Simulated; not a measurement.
# Te2Pd (P-3m1): electron–phonon coupling and resistivity, part 3 of 4

Question: is the lattice of Te2Pd (P-3m1) stable, and if so, what are its coupling constant and resistivity?

DFT PBEsol, scalar-relativistic, plane waves, PAW.

So far. Step 4 (Relaxing tightly for phonons): The largest force is now 7.6e-4 eV/Å and the largest stress component 0.0033 GPa, small enough for phonons. Step 5 (Lattice stability: q 2×2×2, k 4×4×4): Among the solved wavevectors the lowest mode, translations apart, is 43.9 cm⁻¹, so these are real on this k mesh. The relaxed cell has a = 4.047, c = 5.059 Å (conventional setting).

## 6. Electron–phonon run: q 2×2×2, k 4×4×4, scattering 8×8×8

A first run on coarse meshes.

The input, input.yaml:

```yaml
crystal:
  lattice:
    - [4.047406115, 0.0, 0.0]
    - [-2.0237030575, 3.505156515, 0.0]
    - [0.0, 0.0, 5.0591199262]
  atoms:
    - { symbol: Te, position: [0.3333333333, 0.6666666667, 0.2656486434] }
    - { symbol: Te, position: [0.6666666667, 0.3333333333, 0.7343513566] }
    - { symbol: Pd, position: [0.0, 0.0, 0.0] }
kpoints:
  mp_grid: { grid: [4, 4, 4] }
hamiltonian:
  xc: pbesol
scf:
  occupations: { method: methfessel_paxton, width: 0.2 }
output:
  eigenvalues: true
phonons:
  method: dfpt
  qmesh: [2, 2, 2]
  temperatures: { t_max: 1000, t_step: 50 }
  qpath:
    path:
      - [[0.0, 0.0, 0.0], [0.5, 0.0, 0.0], [0.33333333, 0.33333333, 0.0], [0.0, 0.0, 0.0], [0.0, 0.0, 0.5], [0.5, 0.0, 0.5], [0.33333333, 0.33333333, 0.5], [0.0, 0.0, 0.5]]
      - [[0.5, 0.0, 0.5], [0.5, 0.0, 0.0]]
      - [[0.33333333, 0.33333333, 0.5], [0.33333333, 0.33333333, 0.0]]
    npoints: 10
  electrical_resistivity:
    mesh: [8, 8, 8]
    temperatures: [20.0, 50.0, 80.0, 100.0, 150.0, 200.0, 273.0, 300.0, 400.0, 500.0, 600.0, 800.0]
  superconductivity: { mesh: [8, 8, 8], eliashberg_equations: false }
  electron_occupations: "off"
```

The run is started by

```
dft run input.yaml --threads 8 --pin off --max-ram 16384MiB --backend cpu --events-out ev --progress --plain --runs-dir out
```

Numbers of over 12 decimals in the logs are rounded to 6 here.

What it wrote:

```text
[the first part of the log is left out]
  E_hartree    = 2513.150368
  E_xc         = -415.969025
  E_vxc        = -421.592541  (∫ρ·V_xc dr)
  E_paw        = -12854.432532  (= ΣΔE_a)
  E_vpaw       = -1090.365351  (= ΣTr[D̂ρ^β])
  E_aug_tail   = -0.000176  (compensation charges beyond the density's cutoff)
  E_ewald      = -5763.827619
  E_core_change = 1.052154  (= ΣΔE_core)
  E_smearing   = -0.004142  (= −TS)
  E_closure    = 0.000000  (closes the sum)
  Σ components = -20710.771387   (vs F -20710.771387, Δ=0.00e0)
--- Band table (eV; the first three rows and the last of 13) ---
  k-point 0: bands = ["-72.0575", "-37.8269", "-37.8269", "-37.7838", "-24.1977", "-24.1977", "-24.1903", "-24.1825", "-24.1679", "-24.1679", "-24.1607", "-24.1607", "-24.1599", "-24.1599", "-0.5897", "2.9195", "6.8849", "7.9374", "7.9374", "9.6174", "9.6174", "10.6974", "12.9650", "12.9650", "13.6640", "13.6640", "15.0027", "15.9638", "18.1706", "19.4582"]
  k-point 1: bands = ["-72.0575", "-37.8269", "-37.8269", "-37.7838", "-24.1949", "-24.1949", "-24.1898", "-24.1828", "-24.1738", "-24.1738", "-24.1601", "-24.1601", "-24.1574", "-24.1574", "-0.2675", "2.0122", "7.9744", "7.9971", "7.9971", "9.5986", "9.5986", "10.7905", "12.4009", "12.4009", "13.7084", "14.4023", "14.4023", "16.5397", "18.9202", "18.9610"]
  k-point 2: bands = ["-72.0575", "-37.8269", "-37.8269", "-37.7838", "-24.1906", "-24.1906", "-24.1893", "-24.1832", "-24.1799", "-24.1799", "-24.1602", "-24.1602", "-24.1557", "-24.1557", "0.6249", "0.6992", "8.0595", "8.0595", "9.0872", "9.5839", "9.5839", "11.1717", "12.0639", "12.0639", "12.1779", "14.9853", "14.9853", "17.6964", "18.4763", "18.4763"]
  k-point 12: bands = ["-72.0574", "-37.8290", "-37.8281", "-37.7836", "-24.1938", "-24.1906", "-24.1894", "-24.1783", "-24.1766", "-24.1742", "-24.1604", "-24.1595", "-24.1573", "-24.1573", "1.4557", "1.6697", "7.2205", "7.2506", "8.7882", "8.9253", "9.5218", "9.9224", "10.3451", "10.3854", "10.8369", "15.0174", "15.3790", "18.9893", "19.3121", "20.6928"]
--- Phonons (Γ-DFPT): 4 representative perturbations + reference (Σ response iterations 19) ---
  ASR residual: 7.819e-5 → 0.000e0 eV/Å²; symmetrization residual: 7.472e-7 eV/Å²
  ASR residual per site (eV/Å²): 5.20e-5 5.20e-5 7.82e-5
  Γ frequencies (cm⁻¹): 0.00 0.00 0.00 67.61 67.61 118.40 173.53 188.75 188.75
--- Phonons (arbitrary-q DFPT): 4 irreducible q on the 2×2×2 mesh ---
  q = [0.0000, 0.0000, 0.0000] (star 1, of the zone-centre solve; hermiticity 1.52e-7, symmetrization 2.69e-12): -0.00 0.00 0.00 67.61 67.61 118.40 173.53 188.75 188.75
  q = [0.0000, 0.0000, -0.5000] (star 1, 4 solved perturbations in 74 linear systems a pass and spin channel, the states on 24 of 64 k-point pairs; hermiticity 1.03e-7, symmetrization 8.23e-12): 43.86 43.86 73.60 108.93 108.93 135.17 180.75 188.10 188.10
  q = [0.0000, -0.5000, 0.0000] (star 3, 6 solved perturbations on 24 of 64 k-point pairs; hermiticity 1.50e-7, symmetrization 2.68e-13): 60.29 84.30 90.90 103.25 104.33 132.98 166.69 177.10 180.33
  q = [0.0000, -0.5000, -0.5000] (star 3, 6 solved perturbations on 24 of 64 k-point pairs; hermiticity 1.26e-7, symmetrization 3.36e-13): 56.73 59.78 72.17 93.95 122.09 135.98 169.19 177.44 184.31
  sum rule: each row above includes the acoustic sum rule's correction from the zone centre's row sums; it moved no ω² by more than (0.45 cm⁻¹)²
  mesh force constants: q→R imaginary residual 2.37e-17; ASR residual 7.819e-5 → 0.000e0 eV/Å²; symmetrization residual 1.066e-14 eV/Å²
  interpolated dispersion: 93 rows × 9 modes
  density of states and harmonic sums: on the 18×18×12 q-mesh, interpolated from the force constants of a 2×2×2 supercell (no non-analytic term)
  largest difference from the sums on the solved wave vectors: F 9.38e-2 eV, S 1.24e-4 and C_V 3.01e-5 eV/K
  zero-point energy: 0.065768 eV/cell   skipped modes (ω ≤ 0): 15, of them read as no rigid motion or as one in doubt: 12 (2.469e-2 modes/cell left out, lowest -18.03 cm⁻¹)   left out of the sums: 2.83e-3 of the cell's modes: C_V's classical limit lies that fraction below 3 k_B per atom; for a crystal, a wire or a layer, F and S can be off by more, and a phonons.interpolated_qmesh denser along its periods is the remedy for the sampling
Error: electrical resistivity: the mode of lowest frequency at the wavevector [0.0000, 0.1250, 0.0000] is imaginary, -14.96 cm⁻¹ (written negative): every mode at the wavevectors of the force constants' own supercell is real, and this one is interpolated between them; take force constants of more repeats (phonons.supercell, under dfpt phonons.qmesh), or, with a block electrical_resistivity or superconductivity, name a file of force constants under which the crystal is stable (phonons.electron_phonon_force_constants)
The harmonic force constants that this run solved are whole in <dir>
```

Wall time 27 s (8 threads of Arm Neoverse V1, shared host); peak memory 0.66 GiB.

The run ended with an error.

The program's message: “electrical resistivity: the mode of lowest frequency at the wavevector [0.0000, 0.1250, 0.0000] is imaginary, -14.96 cm⁻¹ (written negative): every mode at the wavevectors of the force constants' own …”

The run stops because a mode is imaginary on the scattering mesh, where no scattering rate is defined; denser k meshes, other smearings and, between solved wavevectors, finer q meshes show whether the instability is real.

## 7. Resistivity: q 3×3×2, k 6×6×4, scattering 12×12×8

The next rung changes the q mesh, which sets the reach of the force constants and couplings; the k mesh of the density and its response; the scattering mesh, which samples the Fermi surface.

input.yaml, the sections that differ from step 6:

```yaml
kpoints:
  mp_grid: { grid: [6, 6, 4] }
phonons:
  method: dfpt
  qmesh: [3, 3, 2]
  temperatures: { t_max: 1000, t_step: 50 }
  qpath:
    path:
      - [[0.0, 0.0, 0.0], [0.5, 0.0, 0.0], [0.33333333, 0.33333333, 0.0], [0.0, 0.0, 0.0], [0.0, 0.0, 0.5], [0.5, 0.0, 0.5], [0.33333333, 0.33333333, 0.5], [0.0, 0.0, 0.5]]
      - [[0.5, 0.0, 0.5], [0.5, 0.0, 0.0]]
      - [[0.33333333, 0.33333333, 0.5], [0.33333333, 0.33333333, 0.0]]
    npoints: 10
  electrical_resistivity:
    mesh: [12, 12, 8]
    temperatures: [20.0, 50.0, 80.0, 100.0, 150.0, 200.0, 273.0, 300.0, 400.0, 500.0, 600.0, 800.0]
  superconductivity: { mesh: [12, 12, 8] }
# crystal, hamiltonian, scf, output: as in step 6
```

What it wrote:

```text
[...]
Crystal: 3 atoms, lattice volume = 71.773 Å³
Basis set: ecut = 420 eV, 1397 PW (Γ), exchange–correlation on 60×60×72 points (8 copies of the dense FFT grid, shifted against one another)
Bands: 30, of which v1, the nominal top of the filled ones, is band 25 counted from 1 (24 counted from 0)
Symmetry: 12 space group operations
k-points: 24 of 144
[...]
SCF iter   1: F=—  HF=-20710.772296 eV  |F-HF|=—  |Δ(HF+E_count)|=         —  Δρ=7.42e-3  dr2=4.81e-2  ethr=1.77e-3  ⟨swp⟩=5.8  Hψ=2973  notcnv=0
[...]
SCF iter  11: F=-20710.764366 eV  HF=-20710.764366 eV  |F-HF|=3.64e-12  |Δ(HF+E_count)|=  7.28e-12  S|Δr|=    0.00e0  Δρ=5.88e-8  dr2=2.83e-12  ethr=1.00e-12  ⟨swp⟩=7.8  Hψ=3435  notcnv=0
SCF 1 converged in 11 iterations: F = -20710.764366 eV  dr2 = 2.83e-12
[...]
SCF iter   3: F=-20710.764366 eV  HF=-20710.764366 eV  |F-HF|=3.64e-12  |Δ(HF+E_count)|=  1.46e-11  S|Δr|=    0.00e0  Δρ=1.11e-7  dr2=5.00e-12  ethr=1.00e-12  ⟨swp⟩=5.6  Hψ=2295  notcnv=0
SCF 2 converged in 3 iterations: F = -20710.764366 eV  dr2 = 5.00e-12
[...]
SCF iter   1: F=—  HF=-20710.772296 eV  |F-HF|=—  |Δ(HF+E_count)|=         —  Δρ=7.42e-3  dr2=4.81e-2  ethr=1.77e-3  ⟨swp⟩=5.8  Hψ=2973  notcnv=0
[...]
SCF iter  11: F=-20710.764366 eV  HF=-20710.764366 eV  |F-HF|=3.64e-12  |Δ(HF+E_count)|=  7.28e-12  S|Δr|=    0.00e0  Δρ=5.90e-8  dr2=2.84e-12  ethr=1.00e-12  ⟨swp⟩=3.0  Hψ=1615  notcnv=0
SCF 3 converged in 11 iterations: F = -20710.764366 eV  dr2 = 2.84e-12
[...]
SCF converged after 11 iterations
[...]
Free energy (F): -20710.764366 eV
[...]
Internal energy: -20710.765938 eV  (E = F + TS)
E sigma→0 (E₀):  -20710.764759 eV
Entropy (-TS):   0.001572 eV (0.524 meV/atom)
Fermi energy:    13.117734 eV
[...]
--- Band table (eV; the first three rows and the last of 24) ---
  k-point 0: bands = [... 21 lower, 10.7317, 12.9603, 12.9603, 13.6699, 13.6699, 14.9968, 15.9555, 18.1743, ... 1 higher]
  k-point 1: bands = [... 21 lower, 10.8160, 12.3985, 12.3985, 13.7014, 14.4057, 14.4057, 16.5383, 18.9244, ... 1 higher]
  k-point 2: bands = [... 21 lower, 11.1568, 12.0615, 12.0615, 12.1898, 14.9885, 14.9885, 17.6998, 18.4743, ... 1 higher]
  k-point 23: bands = [... 21 lower, 9.4001, 9.8714, 10.4620, 10.4620, 15.6927, 15.6927, 20.2400, 20.3428, ... 1 higher]
[...]
ASR residual: 3.312e-5 → 0.000e0 eV/Å²; symmetrization residual: 9.063e-7 eV/Å²
  ASR residual per site (eV/Å²): 2.41e-5 2.41e-5 3.31e-5
  Γ frequencies (cm⁻¹): 0.00 0.00 0.00 64.59 64.59 130.21 170.30 186.39 186.39
--- Phonons (arbitrary-q DFPT): 6 irreducible q on the 3×3×2 mesh ---
[...]
interpolated dispersion: 93 rows × 9 modes
[...]
zero-point energy: 0.065835 eV/cell   skipped modes (ω ≤ 0): 3   left out of the sums: 8.57e-5 of the cell's modes: C_V's classical limit lies that fraction below 3 k_B per atom; for a crystal, a wire or a layer, F and S can be off by more, and a phonons.interpolated_qmesh denser along its periods is the remedy for the sampling
--- Electrical resistivity: potentials and phonons of a 3×3×2 supercell ---
  scattering by harmonic phonons alone, with no dipole-dipole term; scattering by other electrons, impurities, surfaces and spin disorder is left out, and so is spin–orbit coupling
  the resistivity is that of a variational response, whose dependence on the energy is improved iteratively
  at the Fermi level of each mesh (of a tensor a third of its trace):
           mesh   spin    states/(eV spin)  plasma energy (eV)         λ      λ_tr    ħω_log (meV)
        12×12×8                     0.6879              5.7159    0.4465    0.4663          10.847
          6×6×4                    10.2584              5.0675    7.3863    8.0603          10.370
  resistivity on the deck's mesh, µΩ·cm:
     T (K)       trace/3  mesh converged            xx            yy            zz    lowest order   relaxation time
     20.00     8.5875e-2              no     8.6351e-2     8.6351e-2     8.4923e-2       1.3706e-1         9.0437e-2
     50.00      1.4083e0              no      1.3958e0      1.3958e0      1.4333e0        1.6504e0          1.3877e0
     80.00      3.3805e0              no      3.3324e0      3.3324e0      3.4766e0        3.6633e0          3.2825e0
    100.00      4.7011e0              no      4.6272e0      4.6272e0      4.8489e0        5.0088e0          4.5510e0
    150.00      7.8621e0              no      7.7264e0      7.7264e0      8.1334e0        8.2667e0          7.5916e0
    200.00      1.0885e1              no      1.0691e1      1.0691e1      1.1274e1        1.1420e1          1.0503e1
    273.00      1.5189e1              no      1.4912e1      1.4912e1      1.5743e1        1.5955e1          1.4647e1
    300.00      1.6762e1              no      1.6455e1      1.6455e1      1.7375e1        1.7627e1          1.6161e1
    400.00      2.2570e1              no      2.2153e1      2.2153e1      2.3404e1        2.3813e1          2.1751e1
    500.00      2.8323e1              no      2.7797e1      2.7797e1      2.9375e1        2.9995e1          2.7286e1
    600.00      3.4026e1              no      3.3392e1      3.3392e1      3.5294e1        3.6155e1          3.2766e1
    800.00      4.5312e1              no      4.4464e1      4.4464e1      4.7007e1        4.8383e1          4.3601e1
  mean free path at 20 K (of a tensor a third of its trace): 1959 nm by what each carries, 1523 by the Fermi surface alone
  Hall coefficient in a weak field at 20 K (a third of the trace): -2.754e-10 m³/C (how far it moves between the two finest meshes is not known); by each state's relaxation time: -2.871e-10 m³/C; by a constant relaxation time: -1.987e-10 m³/C
[...]
the resistivity times a path that all electrons share, by the Fermi surface of the deck's mesh alone (a third of the trace): 1.308e-15 Ω·m²
  not converged in the mesh (λ; λ_tr; the resistivity at 20 K by 38.86 %; the resistivity at 50 K by 76.02 %; the resistivity at 80 K by 84.31 %; the resistivity at 100 K by 80.67 %; the resistivity at 150 K by 75.69 %; the resistivity at 200 K by 72.06 %; the resistivity at 273 K by 66.62 %; the resistivity at 300 K by 65.07 %; the resistivity at 400 K by 62.57 %; the resistivity at 500 K by 62.25 %; the resistivity [...]
  vibrations of 18 cells: unjudged by the run; compare a larger repeat
  the changes of the potential over all sites missed a rigid shift's by 0.00 % (the site terms' by 0.03 %)
  at the force constants' own smearing the fine mesh and the k-points of their solves give squared frequencies that differ by 36.4 % of the larger at the most, at (0, 0, 0)
--- Superconductivity: potentials and phonons of a 3×3×2 supercell ---
           mesh         λ    ħω_log (meV)  μ* declared at (meV)
        12×12×8    0.4465          10.847               12.561
          6×6×4    7.3863          10.370               10.639
  λ by the species' shares of the modes' patterns: Te 0.3536, Pd 0.0929
  with the Fermi level up to 23.0 meV (the hardest mode) off, states and modes as they are: density of states 0.6542 to 1.9455 /eV of one spin and cell, λ 0.4228 to 1.4112
  transition temperature on the deck's mesh (K), isotropic and anisotropic, restricted to the Fermi surface (FSR) and over the full bandwidth (FBW), and the last with the density of states resolved in a narrower window:
        μ*   McMillan   Allen–Dynes      iso. FSR      iso. FBW    aniso. FSR    aniso. FBW  narrow window
      0.08      1.329         1.356         1.250         1.250         1.418         1.426          1.425
      0.10      0.936         0.954         0.856         0.855         1.008         1.013          1.012
      0.12      0.621         0.631         0.552         0.552         0.685         0.688          0.688
      0.13      0.492         0.500         0.432         0.432         0.554         0.556          0.556
      0.14      0.381         0.387         0.331         0.332         0.442         0.444          0.443
      0.16      0.211         0.214         0.181         0.182         0.267         0.269          0.269
      0.20      0.040         0.041    none_found    none_found    none_found    none_found     none_found
  none_found: no transition down to 0.1 K
  isotope coefficients −∂ln Tc/∂ln M under μ* = 0.13, the force constants as they are, of the isotropic transitions restricted to the Fermi surface and over the full bandwidth: Te 0.251 and 0.253, Pd 0.033 and 0.033
  gaps at the Fermi level over the full bandwidth under μ* = 0.1, 0.253 K: 0.055 to 0.206 meV
[...]
not converged in the mesh (λ, the transition temperature): between neighbouring meshes, the two finest first, λ moves by 1554.29 % and the anisotropic transition temperature over the full bandwidth at μ* = 0.13 by 1864.45 %; converged means that the two finest part by at most 2.00 % and 5.00 %
  vibrations of 18 cells: unjudged by the run; compare a larger repeat
[...]
```

Elapsed: 9.1 min, on 8 threads; peak memory 4.9 GiB; 70 min of CPU time.

This step gave:

```
zero point energy                                                              : 0.06584 eV/cell
share of imaginary modes in the plain interpolation between solved wavevectors : 0
highest frequency, solved or plainly interpolated                              : 186.4 cm⁻¹
Debye temperature (second moment)                                              : 236 K
resistivity at 300 K                                                           : 16.76 μΩ cm, mean of the axes
coupling constant λ                                                            : 0.4465
density of states at the Fermi level                                           : 0.6879 states/eV a spin and cell
log mean phonon energy ħω_log                                                  : 10.85 meV
transport coupling constant λ_tr                                               : 0.4639, 0.4639, 0.4712 (xx, yy, zz)
Drude plasma energy                                                            : 5.749, 5.749, 5.65 eV (xx, yy, zz)
resistivity times mean free path                                               : 13.27, 13.27, 12.71 × 10⁻¹⁶ Ω m² (xx, yy, zz)
second-moment phonon energy ħω₂                                                : 12.56 meV
```

The Eliashberg function α²F has structure finer than the step of the table below, so its rows give means over 0.5 meV, whole bins alone (the curve runs from 0.09 to 22.9 meV). Peaks (meV: height): α²F 11.21: 0.395, 12.28: 0.394, 13.36: 0.259, 16.59: 0.439, 20.53: 0.556, 21.79: 0.313, 22.51: 0.417; α²F tr 11.21: 0.425, 12.28: 0.414, 13.36: 0.284, 16.59: 0.502, 20.53: 0.608, 21.79: 0.340, 22.51: 0.451.

The Eliashberg function α²F by phonon energy; means over each step:

```csv
phonon energy (meV),α²F,α²F tr
0.5,0,0
1.0,1.1e-4,7.9e-5
1.5,5.0e-4,4.0e-4
2.0,0.00200,0.00174
2.5,0.00365,0.00322
3.0,0.00500,0.00471
3.5,0.00730,0.00728
4.0,0.0109,0.0112
4.5,0.0150,0.0153
5.0,0.0221,0.0223
5.5,0.0354,0.0363
6.0,0.0533,0.0547
6.5,0.0709,0.0718
7.0,0.0897,0.0894
7.5,0.124,0.122
8.0,0.157,0.155
8.5,0.162,0.162
9.0,0.169,0.171
9.5,0.184,0.190
10.0,0.235,0.238
10.5,0.278,0.276
11.0,0.358,0.378
11.5,0.369,0.393
12.0,0.312,0.328
12.5,0.347,0.378
13.0,0.231,0.255
13.5,0.235,0.252
14.0,0.151,0.154
14.5,0.0425,0.0421
15.0,0.00286,0.00288
15.5,0.00220,0.00266
16.0,0.0562,0.0642
16.5,0.287,0.329
17.0,0.106,0.114
17.5,0.0273,0.0302
18.0,0.0198,0.0202
18.5,0.00774,0.00705
19.0,0,0
19.5,0,0
20.0,0.00995,0.0108
20.5,0.293,0.316
21.0,0.0784,0.0843
21.5,0.0599,0.0651
22.0,0.258,0.276
22.5,0.305,0.336
```

Resistivity, by row:

```csv
T (K),ρ_xx (μΩ cm),ρ_yy,ρ_zz,"ρ by Ziman's lowest order, mean","ρ by relaxation times, mean",within 2 % of the coarser mesh
20,0.08635,0.08635,0.08492,0.1371,0.09044,no
50,1.396,1.396,1.433,1.65,1.388,no
80,3.332,3.332,3.477,3.663,3.282,no
100,4.627,4.627,4.849,5.009,4.551,no
150,7.726,7.726,8.133,8.267,7.592,no
200,10.69,10.69,11.27,11.42,10.5,no
273,14.91,14.91,15.74,15.96,14.65,no
300,16.45,16.45,17.38,17.63,16.16,no
400,22.15,22.15,23.4,23.81,21.75,no
500,27.8,27.8,29.38,29.99,27.29,no
600,33.39,33.39,35.29,36.16,32.77,no
800,44.46,44.46,47.01,48.38,43.6,no
```

The run reports squared frequencies that differ by up to 36 % between the solve mesh and the fine mesh. Some states were left unconverged by the eigensolver. By its own test the run is not converged in the mesh. λ = 0.447 and 16.8 μΩ cm at 300 K. The run's own test puts 65 % between its two finest meshes on the component of the resistivity at 300 K that moves most, so it is not converged. By the run's own test λ moves by 1554 % between its two finest scattering meshes.

(Continued in part 4 of 4.)

[Logs are printed without paths, hosts, clocks, repeated set-up lines and the standing remarks that a program may print on its own settings, such as how far it seeks lower states.]

[Hosts, paths, dates, database ids (printed as entryN), source tags and the programs' standing remarks are cut or masked in the printed files.]
